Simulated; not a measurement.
## EuCuO2: which magnetic order is lowest

Does EuCuO2 prefer parallel or opposed moments?

Method: PBEsol with U = 6 eV on Cu d and U = 6 eV on Eu f; plane-wave spin-polarised DFT, collinear, default PAW files, self-consistent single point.

This is a report of a sequence of runs, with most program output left out.

## (1) The starting structure

Symmetry: R-3m, No. 166, trigonal system. Conventional cell: a = 3.630 Å, b = 3.630 Å, c = 17.070 Å, α = 90.00°, β = 90.00°, γ = 120.00°. Nearest to Eu lie 6 O at 2.32 Å. Nearest to Cu lie 2 O at 1.84 Å. Nearest to O lie 1 Cu at 1.84 Å and 3 Eu at 2.32 Å. Farther neighbours and most contacts between anions are not listed.

## (2) Run 1 (ferro ++)

The density is converged from the given moments; the state reached depends on that start.

All moments start parallel, the simplest order.

Contents of input.yaml:

```yaml
crystal:
  lattice:
    - [1.815, 1.0478907386, 5.69]
    - [-1.815, 1.0478907386, 5.69]
    - [0.0, -2.0957814772, 5.69]
  atoms:
    - { symbol: Eu, position: [0.5, 0.5, 0.5], spin: 7.0 }
    - { symbol: Cu, position: [0.0, 0.0, 0.0], spin: 1.0 }
    - { symbol: O, position: [0.108, 0.108, 0.108] }
    - { symbol: O, position: [0.892, 0.892, 0.892] }
magnetization:
  spin_polarized: true
kpoints:
  mp_grid: { grid: [8, 8, 8] }
hamiltonian:
  xc: pbesol
  hubbard:
    sites:
      - { species: Cu, l: d, u_eff: 6.0 }
      - { species: Eu, l: f, u_eff: 6.0 }
scf:
  occupations: { method: fermi_dirac, width: 0.02 }
checkpoint:
  write: ground.run
  compress: false
  write_wavefunctions: false
  write_every: 100000
```

Run with:

```bash
$ dft run input.yaml --threads 2 --pin off --max-ram 5120MiB --backend cpu --events-out ev --progress --plain --runs-dir out
```

Run time: 1.8 min. Hardware: 2 threads of Arm Neoverse V2, shared host; peak memory 1.9 GiB; 3.5 min of CPU time.

Site moment by atom:

| atom | site moment (μB) |
| --- | --- |
| Eu1 | 5.90 |
| Cu2 | -0.01 |
| O3 | -0.05 |
| O4 | -0.05 |

The run ends ferromagnetic, with moments up to 5.90 μB; some typed moments fell under 0.15 μB.

## (3) Order 2, typed as antiferro q=(0,1/2,1/2) +−−+

Wavevectors q are in fractions of the reciprocal vectors of the first cell as typed.

Now an order with opposed moments, at the same cutoff and smearing.

To compare like with like, the orbital state of the lowest run so far is carried over.

This order needs a doubled cell of 8 atoms.

Contents of input.yaml:

```yaml
crystal:
  lattice:
    - [1.815, 1.0478907386, 5.69]
    - [-3.63, 2.0957814772, 11.38]
    - [-1.815, -1.0478907386, 11.38]
  atoms:
    - { symbol: Eu, position: [0.5, 0.0, 0.5], spin: 7.0 }
    - { symbol: Eu, position: [0.5, 0.5, 0.5], spin: -7.0 }
    - { symbol: Cu, position: [0.0, 0.0, 0.0], spin: -1.0 }
    - { symbol: Cu, position: [0.0, 0.5, 0.0], spin: 1.0 }
    - { symbol: O, position: [0.108, 0.0, 0.108] }
    - { symbol: O, position: [0.108, 0.5, 0.108] }
    - { symbol: O, position: [0.892, 0.0, 0.892] }
    - { symbol: O, position: [0.892, 0.5, 0.892] }
magnetization:
  spin_polarized: true
kpoints:
  mp_grid: { grid: [8, 4, 8] }
hamiltonian:
  xc: pbesol
  hubbard:
    occupation_matrices:
      a0_more:
        matrix:
          - [0.5611, 0.0, 0.0, 0.0, 0.0, 0.0, 0.4463]
          - [0.0, 0.9958, 0.0, 0.0, -0.0001, 0.0, 0.0]
          - [0.0, 0.0, 0.9958, -0.0001, 0.0, 0.0, 0.0]
          - [0.0, 0.0, -0.0001, 0.9952, 0.0, 0.0, 0.0]
          - [0.0, -0.0001, 0.0, 0.0, 0.9952, 0.0, 0.0]
          - [0.0, 0.0, 0.0, 0.0, 0.0, 0.9956, 0.0]
          - [0.4463, 0.0, 0.0, 0.0, 0.0, 0.0, 0.5381]
      a0_less:
        matrix:
          - [0.0111, 0.0, 0.0, 0.0, 0.0, 0.0, -0.0119]
          - [0.0, 0.005, 0.0, 0.0, 0.0016, 0.0, 0.0]
          - [0.0, 0.0, 0.005, 0.0016, 0.0, 0.0, 0.0]
          - [0.0, 0.0, 0.0016, 0.0123, 0.0, 0.0, 0.0]
          - [0.0, 0.0016, 0.0, 0.0, 0.0123, 0.0, 0.0]
          - [0.0, 0.0, 0.0, 0.0, 0.0, 0.0086, 0.0]
          - [-0.0119, 0.0, 0.0, 0.0, 0.0, 0.0, 0.0176]
      a1_more:
        matrix:
          - [0.8925, 0.0, 0.0, 0.0, 0.0]
          - [0.0, 0.9969, 0.0, 0.0, -0.0012]
          - [0.0, 0.0, 0.9969, -0.0012, 0.0]
          - [0.0, 0.0, -0.0012, 0.9968, 0.0]
          - [0.0, -0.0012, 0.0, 0.0, 0.9968]
      a1_less:
        matrix:
          - [0.8891, 0.0, 0.0, 0.0, 0.0]
          - [0.0, 0.9943, 0.0, 0.0, -0.0015]
          - [0.0, 0.0, 0.9943, -0.0015, 0.0]
          - [0.0, 0.0, -0.0015, 0.9968, 0.0]
          - [0.0, -0.0015, 0.0, 0.0, 0.9968]
    sites:
      - { site: 0, l: f, u_eff: 6.0, starting_ns: [{ spin: up, occupation_matrix: a0_more }, { spin: down, occupation_matrix: a0_less }] }
      - { site: 1, l: f, u_eff: 6.0, starting_ns: [{ spin: up, occupation_matrix: a0_less }, { spin: down, occupation_matrix: a0_more }] }
      - { site: 2, l: d, u_eff: 6.0, starting_ns: [{ spin: up, occupation_matrix: a1_less }, { spin: down, occupation_matrix: a1_more }] }
      - { site: 3, l: d, u_eff: 6.0, starting_ns: [{ spin: up, occupation_matrix: a1_more }, { spin: down, occupation_matrix: a1_less }] }
scf:
  occupations: { method: fermi_dirac, width: 0.02 }
  lower_state_search: "off"
checkpoint:
  write: ground.run
  compress: false
  write_wavefunctions: false
  write_every: 100000
```

It took 48 s on 2 threads; peak memory 1.6 GiB; 89 s of CPU time.

Site moment by atom:

| atom | site moment (μB) |
| --- | --- |
| Eu1 | 5.90 |
| Eu2 | -5.90 |
| Cu3 | 0.00 |
| Cu4 | 0.00 |
| O5 | 0.02 |
| O6 | -0.02 |
| O7 | 0.02 |
| O8 | -0.02 |

The run ends antiferromagnetic, with moments up to 5.90 μB; some typed moments fell under 0.15 μB, 0.0770 meV an atom below the first run in free energy.

## (4) Start 3: antiferro q=(0,0,1/2) +−+−

A self-consistent run from these starting moments shows which magnetic state they lead to.

The shells start from the occupation matrices of the lowest run so far, in the hope that the orders share one orbital state.

This order needs a doubled cell of 8 atoms.

This run holds the same structure in another cell (b 12.127 → 6.064 Å, c 11.571 → 12.127 Å, α 17.4 → 34.8°, β 30.7 → 34.8°).

Contents of input.yaml:

```yaml
crystal:
  lattice:
    - [1.815, 1.0478907386, 5.69]
    - [-1.815, 1.0478907386, 5.69]
    - [0.0, -4.1915629544, 11.38]
  atoms:
    - { symbol: Eu, position: [0.5, 0.5, 0.25], spin: 7.0 }
    - { symbol: Eu, position: [0.5, 0.5, 0.75], spin: -7.0 }
    - { symbol: Cu, position: [0.0, 0.0, 0.0], spin: 1.0 }
    - { symbol: Cu, position: [0.0, 0.0, 0.5], spin: -1.0 }
    - { symbol: O, position: [0.108, 0.108, 0.054] }
    - { symbol: O, position: [0.108, 0.108, 0.554] }
    - { symbol: O, position: [0.892, 0.892, 0.446] }
    - { symbol: O, position: [0.892, 0.892, 0.946] }
magnetization:
  spin_polarized: true
kpoints:
  mp_grid: { grid: [8, 8, 4] }
hamiltonian:
  xc: pbesol
  hubbard:
    occupation_matrices:
      a0_more:
        matrix:
          - [0.56, 0.0, 0.0, -0.0003, -0.0006, 0.0, 0.4469]
          - [0.0, 0.9958, 0.0, 0.0, -0.0001, 0.0, 0.0]
          - [0.0, 0.0, 0.9958, -0.0001, 0.0, 0.0, 0.0]
          - [-0.0003, 0.0, -0.0001, 0.9953, 0.0, 0.0, 0.0004]
          - [-0.0006, -0.0001, 0.0, 0.0, 0.9953, 0.0, 0.0006]
          - [0.0, 0.0, 0.0, 0.0, 0.0, 0.9956, 0.0]
          - [0.4469, 0.0, 0.0, 0.0004, 0.0006, 0.0, 0.538]
      a0_less:
        matrix:
          - [0.0112, 0.0, 0.0, 0.0, -0.0001, 0.0, -0.012]
          - [0.0, 0.005, 0.0, 0.0, 0.0017, 0.0, 0.0]
          - [0.0, 0.0, 0.005, 0.0017, 0.0, 0.0, 0.0]
          - [0.0, 0.0, 0.0017, 0.0124, 0.0001, 0.0001, 0.0]
          - [-0.0001, 0.0017, 0.0, 0.0001, 0.0125, -0.0001, 0.0001]
          - [0.0, 0.0, 0.0, 0.0001, -0.0001, 0.0088, 0.0]
          - [-0.012, 0.0, 0.0, 0.0, 0.0001, 0.0, 0.0178]
      a1_more:
        matrix:
          - [0.8911, 0.0002, 0.0001, 0.0001, 0.0002]
          - [0.0002, 0.9956, -0.0007, -0.0001, -0.0013]
          - [0.0001, -0.0007, 0.9964, -0.0012, -0.0001]
          - [0.0001, -0.0001, -0.0012, 0.9968, 0.0]
          - [0.0002, -0.0013, -0.0001, 0.0, 0.9968]
      a1_less:
        matrix:
          - [0.8905, -0.0002, -0.0001, -0.0001, -0.0002]
          - [-0.0002, 0.9956, 0.0007, 0.0, -0.0014]
          - [-0.0001, 0.0007, 0.9948, -0.0014, 0.0]
          - [-0.0001, 0.0, -0.0014, 0.9968, 0.0]
          - [-0.0002, -0.0014, 0.0, 0.0, 0.9968]
    sites:
      - { site: 0, l: f, u_eff: 6.0, starting_ns: [{ spin: up, occupation_matrix: a0_more }, { spin: down, occupation_matrix: a0_less }] }
      - { site: 1, l: f, u_eff: 6.0, starting_ns: [{ spin: up, occupation_matrix: a0_less }, { spin: down, occupation_matrix: a0_more }] }
      - { site: 2, l: d, u_eff: 6.0, starting_ns: [{ spin: up, occupation_matrix: a1_more }, { spin: down, occupation_matrix: a1_less }] }
      - { site: 3, l: d, u_eff: 6.0, starting_ns: [{ spin: up, occupation_matrix: a1_less }, { spin: down, occupation_matrix: a1_more }] }
scf:
  occupations: { method: fermi_dirac, width: 0.02 }
  lower_state_search: "off"
checkpoint:
  write: ground.run
  compress: false
  write_wavefunctions: false
  write_every: 100000
```

Wall time 82 s (2 threads); peak memory 1.8 GiB; 2.7 min of CPU time.

Site moment by atom:

| atom | site moment (μB) |
| --- | --- |
| Eu1 | 5.90 |
| Eu2 | -5.90 |
| Cu3 | 0.00 |
| Cu4 | 0.00 |
| O5 | -0.02 |
| O6 | 0.02 |
| O7 | -0.02 |
| O8 | 0.02 |

The run ends antiferromagnetic, with moments up to 5.90 μB; some typed moments fell under 0.15 μB, 0.0534 meV an atom below the first run in free energy.

## (5) Order 4, typed as antiferro q=(0,1/2,1/2) +−+−

To compare like with like, the orbital state of the lowest run so far is carried over.

The cell is doubled to 8 atoms to hold this order.

Changes to input.yaml since step 4:

```diff
@@ -3,13 +3,13 @@
     - [1.815, 1.0478907386, 5.69]
-    - [-1.815, 1.0478907386, 5.69]
-    - [0.0, -4.1915629544, 11.38]
+    - [-3.63, 2.0957814772, 11.38]
+    - [-1.815, -1.0478907386, 11.38]
   atoms:
-    - { symbol: Eu, position: [0.5, 0.5, 0.25], spin: 7.0 }
-    - { symbol: Eu, position: [0.5, 0.5, 0.75], spin: -7.0 }
+    - { symbol: Eu, position: [0.5, 0.0, 0.5], spin: 7.0 }
+    - { symbol: Eu, position: [0.5, 0.5, 0.5], spin: -7.0 }
     - { symbol: Cu, position: [0.0, 0.0, 0.0], spin: 1.0 }
-    - { symbol: Cu, position: [0.0, 0.0, 0.5], spin: -1.0 }
-    - { symbol: O, position: [0.108, 0.108, 0.054] }
-    - { symbol: O, position: [0.108, 0.108, 0.554] }
-    - { symbol: O, position: [0.892, 0.892, 0.446] }
-    - { symbol: O, position: [0.892, 0.892, 0.946] }
+    - { symbol: Cu, position: [0.0, 0.5, 0.0], spin: -1.0 }
+    - { symbol: O, position: [0.108, 0.0, 0.108] }
+    - { symbol: O, position: [0.108, 0.5, 0.108] }
+    - { symbol: O, position: [0.892, 0.0, 0.892] }
+    - { symbol: O, position: [0.892, 0.5, 0.892] }
 magnetization:
@@ -17,3 +17,3 @@
 kpoints:
-  mp_grid: { grid: [8, 8, 4] }
+  mp_grid: { grid: [8, 4, 8] }
 hamiltonian:
```

The job ended after 68 s (2 threads; peak memory 2 GiB).

The run ends antiferromagnetic, with moments up to 5.90 μB; some typed moments fell under 0.15 μB, 0.0771 meV an atom below the first run in free energy.

## (6) Order 5, typed as antiferro q=(0,1/2,1/2) +−−+

An open shell under U can end in several orbital states, so this order is run again from the occupation matrices of the lowest run so far.

Changes to input.yaml since step 5:

```diff
@@ -8,4 +8,4 @@
     - { symbol: Eu, position: [0.5, 0.5, 0.5], spin: -7.0 }
-    - { symbol: Cu, position: [0.0, 0.0, 0.0], spin: 1.0 }
-    - { symbol: Cu, position: [0.0, 0.5, 0.0], spin: -1.0 }
+    - { symbol: Cu, position: [0.0, 0.0, 0.0], spin: -1.0 }
+    - { symbol: Cu, position: [0.0, 0.5, 0.0], spin: 1.0 }
     - { symbol: O, position: [0.108, 0.0, 0.108] }
@@ -24,9 +24,9 @@
         matrix:
-          - [0.56, 0.0, 0.0, -0.0003, -0.0006, 0.0, 0.4469]
-          - [0.0, 0.9958, 0.0, 0.0, -0.0001, 0.0, 0.0]
-          - [0.0, 0.0, 0.9958, -0.0001, 0.0, 0.0, 0.0]
-          - [-0.0003, 0.0, -0.0001, 0.9953, 0.0, 0.0, 0.0004]
-          - [-0.0006, -0.0001, 0.0, 0.0, 0.9953, 0.0, 0.0006]
+          - [0.56, -0.0002, -0.0001, -0.0004, -0.0007, 0.0, 0.4469]
+          - [-0.0002, 0.9958, 0.0, 0.0, -0.0001, 0.0, 0.0002]
+          - [-0.0001, 0.0, 0.9958, -0.0001, 0.0, 0.0, 0.0001]
+          - [-0.0004, 0.0, -0.0001, 0.9953, 0.0, 0.0, 0.0004]
+          - [-0.0007, -0.0001, 0.0, 0.0, 0.9953, 0.0, 0.0007]
           - [0.0, 0.0, 0.0, 0.0, 0.0, 0.9956, 0.0]
-          - [0.4469, 0.0, 0.0, 0.0004, 0.0006, 0.0, 0.538]
+          - [0.4469, 0.0002, 0.0001, 0.0004, 0.0007, 0.0, 0.538]
       a0_less:
@@ -57,4 +57,4 @@
       - { site: 1, l: f, u_eff: 6.0, starting_ns: [{ spin: up, occupation_matrix: a0_less }, { spin: down, occupation_matrix: a0_more }] }
-      - { site: 2, l: d, u_eff: 6.0, starting_ns: [{ spin: up, occupation_matrix: a1_more }, { spin: down, occupation_matrix: a1_less }] }
-      - { site: 3, l: d, u_eff: 6.0, starting_ns: [{ spin: up, occupation_matrix: a1_less }, { spin: down, occupation_matrix: a1_more }] }
+      - { site: 2, l: d, u_eff: 6.0, starting_ns: [{ spin: up, occupation_matrix: a1_less }, { spin: down, occupation_matrix: a1_more }] }
+      - { site: 3, l: d, u_eff: 6.0, starting_ns: [{ spin: up, occupation_matrix: a1_more }, { spin: down, occupation_matrix: a1_less }] }
 scf:
```

The job ended after 74 s (2 threads; peak memory 2 GiB; 2.3 min of CPU time).

The run ends antiferromagnetic, with moments up to 5.90 μB; some typed moments fell under 0.15 μB, 0.0771 meV an atom below the first run in free energy.

It ends on the same state as the earlier run of this order.

## (7) Order 6, typed as antiferro q=(0,0,1/2) +−+−

An open shell under U can end in several orbital states, so this order is run again from the occupation matrices of the lowest run so far.

Changes to input.yaml since step 6:

```diff
@@ -3,13 +3,13 @@
     - [1.815, 1.0478907386, 5.69]
-    - [-3.63, 2.0957814772, 11.38]
-    - [-1.815, -1.0478907386, 11.38]
+    - [-1.815, 1.0478907386, 5.69]
+    - [0.0, -4.1915629544, 11.38]
   atoms:
-    - { symbol: Eu, position: [0.5, 0.0, 0.5], spin: 7.0 }
-    - { symbol: Eu, position: [0.5, 0.5, 0.5], spin: -7.0 }
-    - { symbol: Cu, position: [0.0, 0.0, 0.0], spin: -1.0 }
-    - { symbol: Cu, position: [0.0, 0.5, 0.0], spin: 1.0 }
-    - { symbol: O, position: [0.108, 0.0, 0.108] }
-    - { symbol: O, position: [0.108, 0.5, 0.108] }
-    - { symbol: O, position: [0.892, 0.0, 0.892] }
-    - { symbol: O, position: [0.892, 0.5, 0.892] }
+    - { symbol: Eu, position: [0.5, 0.5, 0.25], spin: 7.0 }
+    - { symbol: Eu, position: [0.5, 0.5, 0.75], spin: -7.0 }
+    - { symbol: Cu, position: [0.0, 0.0, 0.0], spin: 1.0 }
+    - { symbol: Cu, position: [0.0, 0.0, 0.5], spin: -1.0 }
+    - { symbol: O, position: [0.108, 0.108, 0.054] }
+    - { symbol: O, position: [0.108, 0.108, 0.554] }
+    - { symbol: O, position: [0.892, 0.892, 0.446] }
+    - { symbol: O, position: [0.892, 0.892, 0.946] }
 magnetization:
@@ -17,3 +17,3 @@
 kpoints:
-  mp_grid: { grid: [8, 4, 8] }
+  mp_grid: { grid: [8, 8, 4] }
 hamiltonian:
@@ -57,4 +57,4 @@
       - { site: 1, l: f, u_eff: 6.0, starting_ns: [{ spin: up, occupation_matrix: a0_less }, { spin: down, occupation_matrix: a0_more }] }
-      - { site: 2, l: d, u_eff: 6.0, starting_ns: [{ spin: up, occupation_matrix: a1_less }, { spin: down, occupation_matrix: a1_more }] }
-      - { site: 3, l: d, u_eff: 6.0, starting_ns: [{ spin: up, occupation_matrix: a1_more }, { spin: down, occupation_matrix: a1_less }] }
+      - { site: 2, l: d, u_eff: 6.0, starting_ns: [{ spin: up, occupation_matrix: a1_more }, { spin: down, occupation_matrix: a1_less }] }
+      - { site: 3, l: d, u_eff: 6.0, starting_ns: [{ spin: up, occupation_matrix: a1_less }, { spin: down, occupation_matrix: a1_more }] }
 scf:
```

Wall time 90 s (2 threads); peak memory 1.8 GiB; 2.9 min of CPU time.

The run ends antiferromagnetic, with moments up to 5.90 μB; some typed moments fell under 0.15 μB, 0.0534 meV an atom below the first run in free energy.

It ends on the same state as the earlier run of this order.

## (8) Order 7, typed as ferro ++

The same order again, its shells started from the orbital state of the lowest run.

Changes to input.yaml since step 7:

```diff
@@ -4,12 +4,8 @@
     - [-1.815, 1.0478907386, 5.69]
-    - [0.0, -4.1915629544, 11.38]
+    - [0.0, -2.0957814772, 5.69]
   atoms:
-    - { symbol: Eu, position: [0.5, 0.5, 0.25], spin: 7.0 }
-    - { symbol: Eu, position: [0.5, 0.5, 0.75], spin: -7.0 }
+    - { symbol: Eu, position: [0.5, 0.5, 0.5], spin: 7.0 }
     - { symbol: Cu, position: [0.0, 0.0, 0.0], spin: 1.0 }
-    - { symbol: Cu, position: [0.0, 0.0, 0.5], spin: -1.0 }
-    - { symbol: O, position: [0.108, 0.108, 0.054] }
-    - { symbol: O, position: [0.108, 0.108, 0.554] }
-    - { symbol: O, position: [0.892, 0.892, 0.446] }
-    - { symbol: O, position: [0.892, 0.892, 0.946] }
+    - { symbol: O, position: [0.108, 0.108, 0.108] }
+    - { symbol: O, position: [0.892, 0.892, 0.892] }
 magnetization:
@@ -17,3 +13,3 @@
 kpoints:
-  mp_grid: { grid: [8, 8, 4] }
+  mp_grid: { grid: [8, 8, 8] }
 hamiltonian:
@@ -56,5 +52,3 @@
       - { site: 0, l: f, u_eff: 6.0, starting_ns: [{ spin: up, occupation_matrix: a0_more }, { spin: down, occupation_matrix: a0_less }] }
-      - { site: 1, l: f, u_eff: 6.0, starting_ns: [{ spin: up, occupation_matrix: a0_less }, { spin: down, occupation_matrix: a0_more }] }
-      - { site: 2, l: d, u_eff: 6.0, starting_ns: [{ spin: up, occupation_matrix: a1_more }, { spin: down, occupation_matrix: a1_less }] }
-      - { site: 3, l: d, u_eff: 6.0, starting_ns: [{ spin: up, occupation_matrix: a1_less }, { spin: down, occupation_matrix: a1_more }] }
+      - { site: 1, l: d, u_eff: 6.0, starting_ns: [{ spin: up, occupation_matrix: a1_more }, { spin: down, occupation_matrix: a1_less }] }
 scf:
```

It took 59 s on 2 threads; peak memory 1.1 GiB.

The run ends ferromagnetic, with moments up to 5.90 μB; some typed moments fell under 0.15 μB.

It ends on the same state as the earlier run of this order.

## (9) The states side by side

Lowest of the starts tried; no proof of the ground state; magnetic atoms are those with over 0.25 μB in the lowest state with moments; «order kept» is no where a typed moment turned over or fell under 0.15 μB. Ranking, by row:

| typed order | final state | order kept | energy over the lowest (meV an atom) | energy (meV a magnetic atom) | largest moment (μB) | net moment (μB a cell) | atoms |
| --- | --- | --- | --- | --- | --- | --- | --- |
| antiferro q=(0,1/2,1/2) +-+- | antiferromagnetic | no | 0 | 0 | 5.898 | 0 | 8 |
| antiferro q=(0,1/2,1/2) +--+ | antiferromagnetic | no | 0 | 0 | 5.898 | 0 | 8 |
| antiferro q=(0,0,1/2) +-+- | antiferromagnetic | no | 0.024 | 0.095 | 5.898 | 0 | 8 |
| ferro ++ | ferromagnetic | no | 0.077 | 0.308 | 5.898 | 6 | 4 |

## (10) Outcome

| Property | Result |
| --- | --- |
| lowest state found | antiferromagnetic (typed antiferro q=(0,1/2,1/2) +−+−) |
| largest site moment in that state | 5.90 μB |
| net moment a cell in that state | 0 μB |
| next state | antiferromagnetic, 0.0946 meV a magnetic atom higher |

**Reading.** Of the runs that finished, the antiferromagnetic state from the start «antiferro q=(0,1/2,1/2) +−+−» lies lowest, with moments up to 5.90 μB, 0.095 meV a magnetic atom below the next, another antiferromagnetic state. The two lowest states lie so close that the mesh, the functional or spin–orbit coupling could swap them.

Caveats: Only 3 distinct end states were reached, which is no proof of the ground state: further patterns and wavevectors are not in the ranking. The cell is a database entry; whether it is the phase that this substance takes at low temperature was not checked, so the results belong to this structure alone. The program's own search for lower states was off in the run that this rests on. Open f shells have many stationary orbital fillings and no spin–orbit coupling acts here, so the state need not be the lowest and spin-only moments miss the orbital part.

[Logs and program files are shortened in this print: banners, set-up blocks, solver, clock and traceback lines can be left out without a mark of their own.]

[Logs are printed without paths, hosts, clocks, repeated set-up lines and the standing remarks that a program may print on its own settings, such as how far it seeks lower states.]

[Hosts, paths, dates, database ids (printed as entryN), source tags and the programs' standing remarks are cut or masked in the printed files.]

[Where a cell is said to come from a database of computed structures, the database is the Materials Project.]
